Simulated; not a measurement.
## Charge state 0 of Fe_B in BP (F-43m)

Wanted: the geometry of Fe_B at charge 0 in BP (F-43m), and the states that it brings. We take a cell of 54 host atoms with 1 B taken out and 1 Fe put in.

Main program and level: unnamed code; plane-wave PAW DFT, r2SCAN; relaxation and single points of a defect supercell.

**1. Set-up**

The cell holds 54 atoms: 26 B, 27 P and 1 Fe. Cell: a = 9.623 Å, b = 9.623 Å, c = 9.623 Å, α = 60.0°, β = 60.0°, γ = 60.0°. It derives from BP (space group F-43m). Nearest the centre at fractional (0.667, 0.333, 0.667): Fe47 at 0.00 Å, P22 at 1.96 Å, P40 at 1.96 Å, P24 at 1.96 Å, P28 at 1.96 Å, B41 at 3.21 Å, B35 at 3.21 Å, B29 at 3.21 Å.

Known beforehand: the electronic dielectric constant, 9.31, and the static one, 9.42, computed on the host (DFPT, PBEsol, on the r2SCAN cell), and a cell off the functional's own equilibrium shifts the ionic part.

The cell's shortest repeat is 9.6 Å.

The total moment is held at 3 μB.

**2. Relaxing the atoms, r2SCAN**

Each atom starts 0.05 Å or so off its site in a random direction: a symmetric start keeps its symmetry, and would miss off-centre moves and Jahn–Teller distortions. Forces are taken on a 2×2×2 shifted mesh. The moment is locked at 3 μB to get this spin state; other moments, where tried, are runs of their own.

File q0_M3.relax/input.yaml:

```yaml
crystal:
  lattice:
    - [0.0, 6.80455623, 6.80455623]
    - [6.80455623, 0.0, 6.80455623]
    - [6.80455623, 6.80455623, 0.0]
  atoms:
    - { symbol: B, position: [0.0, 0.0, 0.0] }
    - { symbol: P, position: [0.25, 0.25, 0.25] }
    - { symbol: B, position: [0.0, 0.0, 0.33333333] }
    - { symbol: P, position: [0.25, 0.25, 0.58333333] }
    - { symbol: B, position: [0.0, 0.0, 0.66666667] }
    - { symbol: P, position: [0.25, 0.25, 0.91666667] }
    - { symbol: B, position: [0.0, 0.33333333, 0.0] }
    - { symbol: P, position: [0.25, 0.58333333, 0.25] }
    - { symbol: B, position: [0.0, 0.33333333, 0.33333333] }
    - { symbol: P, position: [0.25, 0.58333333, 0.58333333] }
    - { symbol: B, position: [0.0, 0.33333333, 0.66666667] }
    - { symbol: P, position: [0.25, 0.58333333, 0.91666667] }
    - { symbol: B, position: [0.0, 0.66666667, 0.0] }
    - { symbol: P, position: [0.25, 0.91666667, 0.25] }
    - { symbol: B, position: [0.0, 0.66666667, 0.33333333] }
    - { symbol: P, position: [0.25, 0.91666667, 0.58333333] }
    - { symbol: B, position: [0.0, 0.66666667, 0.66666667] }
    - { symbol: P, position: [0.25, 0.91666667, 0.91666667] }
    - { symbol: B, position: [0.33333333, 0.0, 0.0] }
    - { symbol: P, position: [0.58333333, 0.25, 0.25] }
    - { symbol: B, position: [0.33333333, 0.0, 0.33333333] }
    - { symbol: P, position: [0.58333333, 0.25, 0.58333333] }
    - { symbol: B, position: [0.33333333, 0.0, 0.66666667] }
    - { symbol: P, position: [0.58333333, 0.25, 0.91666667] }
    - { symbol: B, position: [0.33333333, 0.33333333, 0.0] }
    - { symbol: P, position: [0.58333333, 0.58333333, 0.25] }
    - { symbol: B, position: [0.33333333, 0.33333333, 0.33333333] }
    - { symbol: P, position: [0.58333333, 0.58333333, 0.58333333] }
    - { symbol: B, position: [0.33333333, 0.33333333, 0.66666667] }
    - { symbol: P, position: [0.58333333, 0.58333333, 0.91666667] }
    - { symbol: B, position: [0.33333333, 0.66666667, 0.0] }
    - { symbol: P, position: [0.58333333, 0.91666667, 0.25] }
    - { symbol: B, position: [0.33333333, 0.66666667, 0.33333333] }
    - { symbol: P, position: [0.58333333, 0.91666667, 0.58333333] }
    - { symbol: B, position: [0.33333333, 0.66666667, 0.66666667] }
    - { symbol: P, position: [0.58333333, 0.91666667, 0.91666667] }
    - { symbol: B, position: [0.66666667, 0.0, 0.0] }
    - { symbol: P, position: [0.91666667, 0.25, 0.25] }
    - { symbol: B, position: [0.66666667, 0.0, 0.33333333] }
    - { symbol: P, position: [0.91666667, 0.25, 0.58333333] }
    - { symbol: B, position: [0.66666667, 0.0, 0.66666667] }
    - { symbol: P, position: [0.91666667, 0.25, 0.91666667] }
    - { symbol: B, position: [0.66666667, 0.33333333, 0.0] }
    - { symbol: P, position: [0.91666667, 0.58333333, 0.25] }
    - { symbol: B, position: [0.66666667, 0.33333333, 0.33333333] }
    - { symbol: P, position: [0.91666667, 0.58333333, 0.58333333] }
    - { symbol: Fe, position: [0.66666667, 0.33333333, 0.66666667], spin: 3.0 }
    - { symbol: P, position: [0.91666667, 0.58333333, 0.91666667] }
    - { symbol: B, position: [0.66666667, 0.66666667, 0.0] }
    - { symbol: P, position: [0.91666667, 0.91666667, 0.25] }
    - { symbol: B, position: [0.66666667, 0.66666667, 0.33333333] }
    - { symbol: P, position: [0.91666667, 0.91666667, 0.58333333] }
    - { symbol: B, position: [0.66666667, 0.66666667, 0.66666667] }
    - { symbol: P, position: [0.91666667, 0.91666667, 0.91666667] }
  host:
    repeats: [3, 3, 3]
    atoms:
      - { symbol: B, position: [0.0, 0.0, 0.0] }
      - { symbol: P, position: [0.75, 0.75, 0.75] }
basis:
  ecutwfc: 500
  xc_grid: 2
hamiltonian:
  xc: r2scan
  pseudopotentials: { kind: paw, paw: { folder: soft_1 } }
kpoints:
  mp_grid: { grid: [2, 2, 2], shift: [0.5, 0.5, 0.5] }
magnetization:
  spin_polarized: true
  initial_magnetization: 3
  spin_locking: { lock_magnetization: hard }
scf:
  occupations: { method: fixed }
  max_iter: 100
output:
  forces: true
  charged_corrections:
    epsilon: 9.31
    static_epsilon: 9.42
    defect_position: [0.666667, 0.333333, 0.666667]
relax:
  f_tol: 0.02
  max_steps: 80
  random_displacement: { amplitude: 0.05, seed: 8532 }
checkpoint:
  write: "../q0_M3.relax.run"
  compress: false
  write_wavefunctions: true
  write_every: 100000
```

Run with:

```bash
$ dft run input.yaml --threads 4 --pin off --max-ram 7536MiB --backend cpu --events-out ev --progress --plain --runs-dir out
```

Numbers of over 12 decimals in the logs are rounded to 6 here.

Log:

```text
[... repeated set-up lines and file paths are left out, and long positions are rounded to six places ...]
Warning: This run holds its total moment fixed (magnetization.spin_locking.lock_magnetization: hard) and mixes its density by anderson or broyden (scf.mixing.algorithm, typed or taken by auto). [...]
Engine: dft, aarch64-unknown-linux-gnu
Pseudopotentials: kind: paw
Pseudopotential: B, paw, valence charge 3, recommended cutoff 500 eV (meta_gga), soft_1/B.paw
Pseudopotential: P, paw, valence charge 5, recommended cutoff 500 eV (meta_gga), soft_1/P.paw
Pseudopotential: Fe, paw, valence charge 16, recommended cutoff 500 eV (meta_gga), soft_1/Fe.paw
Functional definition: r2SCAN
  parameter k0 = 0.174
  parameter k1 = 0.065
  parameter a1 = 4.9479
  exchange = r2scan_x(k0 = k0, k1 = k1, a1 = a1)
  correlation = r2scan_c
Crystal: 54 atoms, lattice volume = 630.129 Å³
Basis set: ecut = 500 eV, 16049 PW (Γ), exchange–correlation on 144×144×144 points (8 copies of the dense FFT grid, shifted against one another)
Bands: 170, of which v1, the nominal top of the filled ones, is band 115 counted from 1 (114 counted from 0)
Symmetry: 1 space group operations
k-points: 4 of 8 (time reversal used)
Non-local potential: B, projectors of the file, l = 0: 2, l = 1: 2, l = 2: 1
Non-local potential: P, projectors of the file, l = 0: 2, l = 1: 2, l = 2: 1
Non-local potential: Fe, projectors of the file, l = 0: 3, l = 1: 2, l = 2: 3, l = 3: 1
PAW form: soft (Blöchl's): semilocal exchange-correlation on the pseudo side does not see the compensation charge
PAW frozen core: B, regenerated for the run's functional (the file was generated under x = pbe(κ = 0.804, μ = 0.219515), c = pbe(β = 0.066725))
PAW frozen core: P, regenerated for the run's functional (the file was generated under x = pbe(κ = 0.804, μ = 0.219515), c = pbe(β = 0.066725))
PAW frozen core: Fe, regenerated for the run's functional (the file was generated under x = pbe(κ = 0.804, μ = 0.219515), c = pbe(β = 0.066725))
PAW one-centre angular grid: B, 302 points (default); XC on 223 of its mesh's 2233 points in the sphere
PAW one-centre angular grid: P, 302 points (default); XC on 160 Gauss nodes
PAW one-centre angular grid: Fe, 590 points (default); XC on 160 Gauss nodes
Initial density: superposition of atomic densities (chi_scale 0.1, normalization cell)
Starting moments: Σ|m| = 3 μB on 1 of 54 sites
Initial wavefunctions: pseudopotential atomic-orbital guess
Functional: x = r2scan, c = r2scan; τ floored in thin density (d = 2e-4 eV/Å³)
SCF iter   1: F=—  HF=-29083.038958 eV  |F-HF|=—  |Δ(HF+E_count)|=         —  Δρ=6.00e-2 (↑4.22e-2 ↓6.00e-2)  dr2=6.42e1  dr2_τ=1.49e0  dr2_m=3.42e0  M=3.000 μB ∫|m|=3.032 μB  β_m=1.20  ethr=3.10e-3  ⟨swp⟩=6.0  Hψ=4994  notcnv=0  defer=408
preconditioner: auto → Resta (q_TF=auto, 2.305 Å⁻¹)  ε∞=4.7  [insulator: Δε(μ)=0.171 eV  Ē_g=11.481 eV  n_scr=136 (ndim 8)  ℏωp=22.0 eV  f_vac=0.000  ε∞_Penn≈4.7]
spin=Collinear: Resta preconditioning applied to the charge; magnetization (m = ρ↑ − ρ↓) channel mixes plain (no charge-response kernel on spin).
SCF iter   2: F=—  HF=-29076.958329 eV  |F-HF|=—  |Δ(HF+E_count)|=    6.08e0  Δρ=4.89e-2 (↑3.25e-2 ↓4.89e-2)  dr2=3.77e1  dr2_τ=1.56e-1  dr2_m=1.04e0  M=3.000 μB ∫|m|=3.250 μB  β_m=1.20  ethr=3.10e-3  ⟨swp⟩=5.0  Hψ=2503  notcnv=0  defer=420  κ⁻¹=1.0e0(r=1)
SCF iter   3: F=—  HF=-29075.380649 eV  |F-HF|=—  |Δ(HF+E_count)|=    1.58e0  Δρ=2.77e-2 (↑2.43e-2 ↓2.77e-2)  dr2=1.89e1  dr2_τ=3.78e-2  dr2_m=1.19e-1  M=3.000 μB ∫|m|=3.126 μB  β_m=1.20  ethr=3.10e-3  ⟨swp⟩=3.9  Hψ=2421  notcnv=0  defer=409  κ⁻¹=4.7e-2(r=2)
SCF iter   4: F=—  HF=-29073.239039 eV  |F-HF|=—  |Δ(HF+E_count)|=    2.14e0  Δρ=9.98e-3 (↑9.98e-3 ↓8.71e-3)  dr2=1.96e0  dr2_τ=9.00e-3  dr2_m=2.04e-2  M=3.000 μB ∫|m|=3.198 μB  β_m=1.20  ethr=3.10e-3  ⟨swp⟩=3.0  Hψ=2117  notcnv=0  defer=421  κ⁻¹=1.1e-2(r=3)
SCF iter   5: F=—  HF=-29073.217904 eV  |F-HF|=—  |Δ(HF+E_count)|=   2.11e-2  Δρ=4.82e-3 (↑4.57e-3 ↓4.82e-3)  dr2=5.94e-1  dr2_τ=1.59e-3  dr2_m=3.33e-3  M=3.000 μB ∫|m|=3.130 μB  β_m=1.20  ethr=8.56e-4  ⟨swp⟩=3.1  Hψ=1756  notcnv=0  defer=425  κ⁻¹=1.2e-3(r=4)
SCF iter   6: F=—  HF=-29073.195326 eV  |F-HF|=—  |Δ(HF+E_count)|=   2.26e-2  Δρ=2.27e-3 (↑1.24e-3 ↓2.27e-3)  dr2=6.59e-2  dr2_τ=3.93e-4  dr2_m=4.31e-3  M=3.000 μB ∫|m|=3.103 μB  β_m=1.20  ethr=2.59e-4  ⟨swp⟩=3.0  Hψ=1989  notcnv=0  defer=428  κ⁻¹=1.8e-4(r=5)
SCF iter   7: F=—  HF=-29073.212359 eV  |F-HF|=—  |Δ(HF+E_count)|=   1.70e-2  Δρ=7.27e-4 (↑6.89e-4 ↓7.27e-4)  dr2=7.02e-3  dr2_τ=1.90e-4  dr2_m=1.06e-4  M=3.000 μB ∫|m|=3.110 μB  β_m=1.20  ethr=2.88e-5  ⟨swp⟩=3.0  Hψ=1971  notcnv=0  defer=428  κ⁻¹=1.7e-5(r=6)
SCF iter   8: F=—  HF=-29073.215474 eV  |F-HF|=—  |Δ(HF+E_count)|=   3.11e-3  Δρ=4.26e-4 (↑4.26e-4 ↓4.08e-4)  dr2=2.64e-3  dr2_τ=4.90e-5  dr2_m=2.21e-5  M=3.000 μB ∫|m|=3.114 μB  β_m=1.20  ethr=3.06e-6  ⟨swp⟩=2.1  Hψ=2083  notcnv=0  defer=428  κ⁻¹=6.6e-6(r=7)
SCF iter   9: F=—  HF=-29073.216734 eV  |F-HF|=—  |Δ(HF+E_count)|=   1.26e-3  Δρ=1.24e-4 (↑1.07e-4 ↓1.24e-4)  dr2=2.69e-4  dr2_τ=2.53e-6  dr2_m=8.41e-6  M=3.000 μB ∫|m|=3.112 μB  β_m=1.20  ethr=1.15e-6  ⟨swp⟩=3.4  Hψ=1975  notcnv=0  defer=428  κ⁻¹=9.9e-7(r=8)
SCF iter  10: F=—  HF=-29073.216880 eV  |F-HF|=—  |Δ(HF+E_count)|=   1.46e-4  Δρ=5.53e-5 (↑4.83e-5 ↓5.53e-5)  dr2=4.19e-5  dr2_τ=2.81e-7  dr2_m=2.24e-6  M=3.000 μB ∫|m|=3.110 μB  β_m=1.20  ethr=1.18e-7  ⟨swp⟩=2.0  Hψ=1940  notcnv=0  defer=428  κ⁻¹=6.3e-7(r=8)
SCF iter  11: F=—  HF=-29073.216895 eV  |F-HF|=—  |Δ(HF+E_count)|=   1.51e-5  Δρ=2.82e-5 (↑2.82e-5 ↓2.52e-5)  dr2=1.13e-5  dr2_τ=1.96e-7  dr2_m=1.82e-7  M=3.000 μB ∫|m|=3.110 μB  β_m=1.20  ethr=4.37e-9  ⟨swp⟩=5.0  Hψ=3824  notcnv=0  κ⁻¹=3.3e-7(r=8)
SCF iter  12: F=-29073.216905 eV  HF=-29073.216905 eV  |F-HF|=8.64e-7  |Δ(HF+E_count)|=   9.10e-6  Δρ=1.61e-5 (↑9.07e-6 ↓1.61e-5)  dr2=2.69e-6  dr2_τ=4.76e-8  dr2_m=2.83e-7  M=3.000 μB ∫|m|=3.110 μB  ethr=4.37e-9  ⟨swp⟩=4.4  Hψ=3559  notcnv=0
SCF 1 converged in 12 iterations: F = -29073.216905 eV  dr2 = 2.69e-6
  greatest PAW one-centre occupation: 1.002 electrons in one spin orbital (limit 2), on the Fe atom at site 46 (counted from 0), in its partial waves of l = 1
relax step   1: F+E_penalty+E_count = -29073.21690545 eV  Δ(F+E_penalty+E_count) = +0.000e0 eV  max|allowed force component| = 3.158e0 eV/Å  Δτ_max = 0.0000 Å  (12 SCF iters, dr2 threshold 1.00e-5 eV, accepted)
[... the SCF cycles and remarks between the steps are left out from here to the last step ...]
[...]
SCF iter   2: F=—  HF=-29076.169633 eV  |F-HF|=—  |Δ(HF+E_count)|=   9.94e-4  Δρ=1.48e-4 (↑1.48e-4 ↓1.10e-4)  dr2=2.90e-4  dr2_τ=2.13e-6  dr2_m=8.50e-6  M=3.000 μB ∫|m|=3.323 μB  β_m=1.20  ethr=1.63e-7  ⟨swp⟩=2.8  Hψ=2358  notcnv=0  defer=428  κ⁻¹=1.0e0(r=1)
SCF iter   3: F=—  HF=-29076.169639 eV  |F-HF|=—  |Δ(HF+E_count)|=   6.65e-6  Δρ=9.61e-5 (↑9.61e-5 ↓9.01e-5)  dr2=1.54e-4  dr2_τ=1.33e-6  dr2_m=4.30e-7  M=3.000 μB ∫|m|=3.323 μB  β_m=1.20  ethr=1.27e-7  ⟨swp⟩=2.0  Hψ=1067  notcnv=0  defer=422  κ⁻¹=7.0e-2(r=2)
SCF iter   4: F=—  HF=-29076.169640 eV  |F-HF|=—  |Δ(HF+E_count)|=   7.99e-7  Δρ=3.49e-5 (↑2.59e-5 ↓3.49e-5)  dr2=1.40e-5  dr2_τ=2.82e-7  dr2_m=1.31e-6  M=3.000 μB ∫|m|=3.323 μB  β_m=1.20  ethr=6.74e-8  ⟨swp⟩=2.1  Hψ=1888  notcnv=0  defer=422  κ⁻¹=2.1e-2(r=3)
SCF iter   5: F=—  HF=-29076.169445 eV  |F-HF|=—  |Δ(HF+E_count)|=   1.96e-4  Δρ=2.27e-5 (↑1.97e-5 ↓2.27e-5)  dr2=8.12e-6  dr2_τ=7.58e-8  dr2_m=2.54e-7  M=3.000 μB ∫|m|=3.323 μB  β_m=1.20  ethr=6.11e-9  ⟨swp⟩=3.0  Hψ=1942  notcnv=0  defer=422  κ⁻¹=1.2e-2(r=4)
SCF iter   6: F=—  HF=-29076.169446 eV  |F-HF|=—  |Δ(HF+E_count)|=   1.21e-6  Δρ=1.71e-5 (↑1.54e-5 ↓1.71e-5)  dr2=3.76e-6  dr2_τ=3.11e-8  dr2_m=2.94e-8  M=3.000 μB ∫|m|=3.323 μB  β_m=1.20  ethr=3.55e-9  ⟨swp⟩=2.1  Hψ=1757  notcnv=0  defer=422  κ⁻¹=2.6e-3(r=5)
SCF iter   7: F=—  HF=-29076.169447 eV  |F-HF|=—  |Δ(HF+E_count)|=   1.60e-6  Δρ=8.25e-6 (↑8.25e-6 ↓8.14e-6)  dr2=6.30e-7  dr2_τ=7.61e-9  dr2_m=7.62e-8  M=3.000 μB ∫|m|=3.324 μB  β_m=1.20  ethr=1.64e-9  ⟨swp⟩=2.5  Hψ=1891  notcnv=0  defer=422  κ⁻¹=9.6e-4(r=6)
SCF iter   8: F=—  HF=-29076.169448 eV  |F-HF|=—  |Δ(HF+E_count)|=   7.54e-7  Δρ=5.41e-6 (↑4.00e-6 ↓5.41e-6)  dr2=2.05e-7  dr2_τ=2.23e-9  dr2_m=1.23e-8  M=3.000 μB ∫|m|=3.323 μB  β_m=1.20  ethr=2.75e-10  ⟨swp⟩=2.9  Hψ=1894  notcnv=0  defer=422  κ⁻¹=6.3e-5(r=7)
SCF iter   9: F=—  HF=-29076.169448 eV  |F-HF|=—  |Δ(HF+E_count)|=   2.10e-7  Δρ=4.51e-6 (↑3.10e-6 ↓4.51e-6)  dr2=1.19e-7  dr2_τ=1.26e-9  dr2_m=4.87e-9  M=3.000 μB ∫|m|=3.323 μB  β_m=1.20  ethr=4.37e-11  ⟨swp⟩=5.0  Hψ=3747  notcnv=0  κ⁻¹=1.9e-5(r=8)
SCF iter  10: F=-29076.169449 eV  HF=-29076.169448 eV  |F-HF|=7.47e-8  |Δ(HF+E_count)|=   1.81e-7  Δρ=3.35e-6 (↑2.21e-6 ↓3.35e-6)  dr2=5.76e-8  dr2_τ=5.82e-10  dr2_m=2.21e-9  M=3.000 μB ∫|m|=3.323 μB  ethr=4.37e-11  ⟨swp⟩=4.9  Hψ=3804  notcnv=0
SCF 7 converged in 10 iterations: F = -29076.169449 eV  dr2 = 5.76e-8
relax step   7: F+E_penalty+E_count = -29076.16944853 eV  Δ(F+E_penalty+E_count) = -2.408e-4 eV  max|allowed force component| = 1.923e-2 eV/Å  Δτ_max = 0.0043 Å  (10 SCF iters, accepted)
NSCF: frozen V_eff on 4 k-points
the band table was solved once a step of the walk had ended and its energy, with any forces and stress, was formed, with the checks that follow a solve (8197 applications of the Hamiltonian). They found nothing against the state; [...]
iter 1 solved again at ethr=2.52e-11 eV; its pass at ethr=3.10e-3 eV (dr2=5.77e-8 eV) is discarded
SCF iter   1: F=—  HF=-29076.169448 eV  |F-HF|=—  |Δ(HF+E_count)|=         —  Δρ=3.35e-6 (↑2.21e-6 ↓3.35e-6)  dr2=5.77e-8  dr2_τ=5.82e-10  dr2_m=2.20e-9  M=3.000 μB ∫|m|=3.323 μB  β_m=1.20  ethr=2.52e-11  ⟨swp⟩=1.0  Hψ=3792  notcnv=0
SCF iter   2: F=-29076.169449 eV  HF=-29076.169448 eV  |F-HF|=6.36e-8  |Δ(HF+E_count)|=   3.25e-8  Δρ=3.07e-6 (↑2.00e-6 ↓3.07e-6)  dr2=4.74e-8  dr2_τ=4.49e-10  dr2_m=1.74e-9  M=3.000 μB ∫|m|=3.323 μB  ethr=2.52e-11  ⟨swp⟩=3.5  Hψ=3228  notcnv=0
SCF 8 converged in 2 iterations: F = -29076.169449 eV  dr2 = 4.74e-8
NSCF: frozen V_eff on 4 k-points
the band table was solved once a step of the walk had ended and its energy, with any forces and stress, was formed, with the checks that follow a solve (5021 applications of the Hamiltonian). They found nothing against the state; [...]
SCF converged after 2 iterations
Stability not checked: this state was not tested for a lower state beside it, because the mixer in use, unlike msr1, does not test its closes by its own steps (another_mixer; see scf.mixing.algorithm and scf.lower_state_search)
Magnetization: 3.0000 μB (116.0000 up, 113.0000 down)
Absolute magnetization: 3.3276 μB (∫|ρ↑−ρ↓|, with the PAW one-centre terms)
Spin contamination: 0.1669 ħ² per cell (⟨S²⟩ above its minimum at these occupations)
Per-site moments (μB) at R_I (Å): [(0.000483432, 0.809381), (-0.00263339, 0.807265), (-0.000207701, 0.809262), [... 51 left out ...]
Free energy (F): -29076.169449 eV
Harris-Foulkes:  -29076.169448 eV  (|F-HF|=6.36e-8)
Internal energy: -29076.169449 eV  (E = F + TS)
E sigma→0 (E₀):  -29076.169449 eV
Fermi energy:    10.217265 (↑ 10.439971, ↓ 9.432974) eV
--- Per-component energies (eV) ---
  E_band       = 173.700011
  E_kinetic    = 3558.415743
  E_local      = -5628.337672  (includes V_loc(G=0)·N_el)
  E_nonlocal   = 1339.336151
  E_hartree    = 2226.519947
  E_xc         = -2819.639357
  E_vxc        = -3065.813865  (∫ρ·V_xc dr)
  E_paw        = -18749.867363  (= ΣΔE_a)
  E_vpaw       = -626.252581  (= ΣTr[D̂ρ^β])
  E_aug_tail   = -0.001139  (compensation charges beyond the density's cutoff)
  E_vtau       = 143.312852  (kinetic-family band-sum trace: ∫τ·v_τ [+ j·A + Jᵃ·Aᵃ] dr)
  E_ewald      = -8999.374046
  E_core_change = -3.221712  (= ΣΔE_core)
  E_smearing   = -0.000000  (= −TS)
  E_closure    = 0.000000  (closes the sum)
  Σ components = -29076.169449   (vs F -29076.169449, Δ=0.00e0)
--- Forces (eV/Å), atoms counted from 1 ---
  atom   1  B     -0.00050345    -0.00022732     0.00058721
  atom   2  P     -0.00167461    -0.00488245     0.00239775
  [... 19 atoms left out ...]
  atom  22  P     -0.01223428     0.00081984     0.01547637
  [... 1 atom left out ...]
  atom  24  P      0.00470123    -0.00125028     0.00404782
  atom  25  B      0.00474758     0.00217261    -0.00512596
  [... 2 atoms left out ...]
  atom  28  P     -0.00596447    -0.00023850     0.01321770
  atom  29  B      0.00608383     0.00123168     0.00028488
  [... 5 atoms left out ...]
  atom  35  B     -0.00360165     0.00462892    -0.00899743
  [... 4 atoms left out ...]
  atom  40  P     -0.01454454    -0.01372613     0.01181392
  atom  41  B     -0.00028410    -0.00434934    -0.00147014
  [... 3 atoms left out ...]
  atom  45  B     -0.00027367    -0.00101104    -0.01085364
  [... 1 atom left out ...]
  atom  47  Fe     0.01922996     0.00906570    -0.01855253
  [... 7 atoms left out ...]
  max |Σ_I F_I| component: 6.70e-3 eV/Å
--- Band table (eV; the first three rows and the last of 8) ---
  k-point 0 ↑: bands = ["-82.1093", "-47.5800", "-46.5064", "-46.4650", [... 162 left out ...] "15.8357", "15.8918", "16.0491", "16.0720"]
  k-point 1 ↑: bands = ["-82.1093", "-47.5800", "-46.5064", "-46.4650", [... 162 left out ...] "15.8618", "15.8746", "16.0581", "16.0704"]
  [... further k-points left out ...]
--- Relaxed structure (7 steps of the walk, 7 accepted, 0 SCFs on fresh bases) ---
  F+E_penalty+E_count = -29076.16944853 eV   max|allowed force component| = 1.923e-2 eV/Å
  atoms:
    - { symbol: B, position: [0.001101, 0.000285, -0.000433] }
    - { symbol: P, position: [0.251193, 0.250201, 0.249271] }
    [... 19 atoms left out ...]
    - { symbol: P, position: [0.574096, 0.240074, 0.575782] }
    [... 1 atom left out ...]
    - { symbol: P, position: [0.581004, 0.243577, 0.932599] }
    - { symbol: B, position: [0.333268, 0.333277, 0.000203] }
    [... 2 atoms left out ...]
    - { symbol: P, position: [0.578860, 0.606702, 0.575234] }
    - { symbol: B, position: [0.329315, 0.332921, 0.666372] }
    [... 5 atoms left out ...]
    - { symbol: B, position: [0.331910, 0.668470, 0.666336] }
    [... 4 atoms left out ...]
    - { symbol: P, position: [0.935940, 0.244898, 0.579150] }
    - { symbol: B, position: [0.666711, -0.004182, 0.666441] }
    [... 3 atoms left out ...]
    - { symbol: B, position: [0.667499, 0.334017, 0.329487] }
    [... 1 atom left out ...]
    - { symbol: Fe, position: [0.664271, 0.335918, 0.659936] }
    [... 7 atoms left out ...]
```

The job ended after 18 min (4 threads of Arm Neoverse N1, shared host; peak memory 3.7 GiB; 70 min of CPU time).

Step by step:

```csv
step,energy less that of the first step (eV),largest force component (eV/Å)
1,0.0000,3.1584
2,-2.5377,0.9446
3,-2.9387,0.2350
4,-2.9505,0.0593
5,-2.9518,0.0333
6,-2.9523,0.0267
7,-2.9525,0.0192
```

The atoms that moved most (Å, from the sites as typed, ahead of the random displacement, the mean shift of all atoms taken out):

```csv
atom,dx,dy,dz,length
P22,-0.116,-0.115,-0.139,0.214
P28,0.106,-0.086,0.120,0.182
P40,-0.061,0.102,0.088,0.148
P24,0.067,0.092,-0.068,0.133
Fe47,-0.026,-0.063,-0.007,0.068
B29,-0.002,-0.030,-0.039,0.049
B41,-0.027,-0.002,-0.037,0.046
B53,0.024,0.001,0.030,0.039
```

The largest force component ends at 0.0192 eV/Å, within the tolerance of 0.02 eV/Å. The energy fell by 2.95 eV, counted from the randomly displaced start.

Neighbours of Fe47 at the end:

```csv
atom,distance (Å)
P22,2.124
P28,2.129
P40,2.137
P24,2.143
B45,3.174
B35,3.200
B51,3.204
B29,3.207
B9,3.207
B41,3.230
B25,3.231
B5,3.247
```

[end of part 1 of 2]

[Logs are printed without paths, hosts, clocks, repeated set-up lines and the standing remarks that a program may print on its own settings, such as how far it seeks lower states.]

[Hosts, paths, dates, database ids (printed as entryN), source tags and the programs' standing remarks are cut or masked in the printed files.]

[A defect's name tells the site on which it was built; relaxed atoms can leave that site.]

[For some hosts the program warned that the k-mesh of the response run may be too coarse for force constants and the static dielectric constant; such warnings are not shown here.]
